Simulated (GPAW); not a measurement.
Consider BaF2 (P6_3/mmc).

```xyz
6
Lattice="4.4554 0.0000 0.0000 -2.2277 3.8585 0.0000 0.0000 0.0000 6.2167" Properties=species:S:1:pos:R:3 pbc="T T T"
Ba    2.2277    1.2862    4.6625
Ba    0.0000    2.5723    1.5542
F     0.0000    2.5723    4.6625
F     2.2277    1.2862    1.5542
F     0.0000    0.0000    0.0000
F     0.0000    0.0000    3.1083
```

Absorber: atom 5, with 2 F at 3.01 Å, 2 Ba at 3.01 Å, 2 F at 3.01 Å, 4 Ba at 3.01 Å and 4 F at 3.01 to 3.11 Å (14-fold, site symmetry -3m). Method: GPAW, LDA, full core hole (charged cell), 18-atom cell with 7.6 Å between holes, 4×4×4 k points, dipole transitions, Gaussian full width 0.9 eV up to 4 eV, rising linearly to 3.5 eV at 25 eV.

**Question.** Where do the maxima of the F K edge fall?

Main maxima up to 24 eV above the zero (height): 1.7 eV (2.18), 2.9 eV (1.99), 6.9 eV (0.95) and 9.6 eV (1.28). A K edge sees empty p states on the absorber. The total-energy difference plus the lowest empty eigenvalue puts the zero at 689.40 eV. One term is added: -9.89 eV, since the hole is spin-paired here and a spin-polarised one costs that much less in the free atom (computed apart). The photon energy is then 679.51 eV. The functional and the charged cell's background leave an error in such absolute values: in the free atom LDA prices this hole 4.7 eV below PBE (computed apart), and PBE is itself good to a few eV.

The F K spectrum (energy from the lowest empty level; intensity scaled to a mean of 1 over the first 20 eV; polarised curves are means over the symmetry-equivalent atoms):

| E (eV) | isotropic | ε ⊥ c | ε ∥ c |
| --- | --- | --- | --- |
| -2.00 | 0.00 | 0.00 | 0.00 |
| -1.25 | 0.00 | 0.00 | 0.00 |
| -0.50 | 0.00 | 0.00 | 0.00 |
| 0.25 | 0.10 | 0.15 | 0.00 |
| 1.00 | 1.02 | 1.52 | 0.03 |
| 1.75 | 2.17 | 2.90 | 0.72 |
| 2.50 | 1.93 | 1.30 | 3.19 |
| 3.25 | 1.88 | 1.22 | 3.20 |
| 4.00 | 1.44 | 1.53 | 1.25 |
| 4.75 | 1.02 | 1.31 | 0.44 |
| 5.50 | 0.48 | 0.56 | 0.32 |
| 6.25 | 0.72 | 0.84 | 0.49 |
| 7.00 | 0.94 | 1.06 | 0.71 |
| 7.75 | 0.82 | 0.76 | 0.95 |
| 8.50 | 1.04 | 0.92 | 1.28 |
| 9.25 | 1.24 | 1.08 | 1.57 |
| 10.00 | 1.24 | 1.00 | 1.74 |
| 10.75 | 1.00 | 0.84 | 1.31 |
| 11.50 | 0.80 | 0.81 | 0.79 |
| 12.25 | 0.75 | 0.81 | 0.64 |
| 13.00 | 0.73 | 0.78 | 0.64 |
| 13.75 | 0.74 | 0.84 | 0.54 |
| 14.50 | 0.77 | 0.94 | 0.42 |
| 15.25 | 0.77 | 0.96 | 0.39 |
| 16.00 | 0.75 | 0.89 | 0.48 |
| 16.75 | 0.74 | 0.80 | 0.63 |
| 17.50 | 0.78 | 0.77 | 0.81 |
| 18.25 | 0.87 | 0.82 | 0.98 |
| 19.00 | 0.98 | 0.92 | 1.10 |
| 19.75 | 1.04 | 1.00 | 1.11 |
| 20.50 | 1.03 | 1.02 | 1.04 |
| 21.25 | 1.01 | 1.01 | 1.00 |
| 22.00 | 1.03 | 1.03 | 1.03 |
| 22.75 | 1.10 | 1.09 | 1.12 |
| 23.50 | 1.17 | 1.15 | 1.21 |
| 24.25 | 1.20 | 1.17 | 1.28 |
| 25.00 | 1.19 | 1.12 | 1.32 |
| 25.75 | 1.16 | 1.05 | 1.36 |
| 26.50 | 1.13 | 1.02 | 1.37 |
| 27.25 | 1.14 | 1.03 | 1.37 |
| 28.00 | 1.17 | 1.08 | 1.36 |
| 28.75 | 1.23 | 1.18 | 1.33 |
| 29.50 | 1.29 | 1.29 | 1.29 |
| 30.25 | 1.34 | 1.40 | 1.23 |

The crystal has 2 inequivalent F sites and not all are shown here, while a measurement adds them all. The mesh is coarse (0.25 Å⁻¹ between points), so small maxima may be mesh ripples. Lifetime broadening is put in by hand, and intensities beyond about 20 eV depend on it and on the partial waves. The structure is a computed Materials Project entry and may be a hypothetical form.

What the underlying runs cost (GPAW, LDA, BaF2, cutoff 500 eV), all on 4 MPI ranks of Arm Neoverse N1, shared host:

| run | atoms | k-mesh | spectrum's k-mesh | empty bands | core hole | wall time |
| --- | --- | --- | --- | --- | --- | --- |
| SCF | 6 | 7×7×4 | – | – | – | 91 s |
| core-level spectrum | 18 | 3×3×3 | 4×4×4 | 193 | FCH | 25 min |

[Banner, clock and machine lines of the logs are left out without a mark of their own.]

[Logs are printed without paths, hosts, clocks, repeated set-up lines and the standing remarks that a program may print on its own settings, such as how far it seeks lower states.]

[Hosts, paths, dates, database ids (printed as entryN), source tags and the programs' standing remarks are cut or masked in the printed files.]

[Lists of maxima count a maximum above −3 eV only where it reaches 4 % of the highest in the window and stands out from its surroundings by 2 % of it (1.5 % where it reaches 55 %); shoulders and weaker maxima are passed over, and of the rest the first, up to two pre-edge ones and the few strongest are named.]
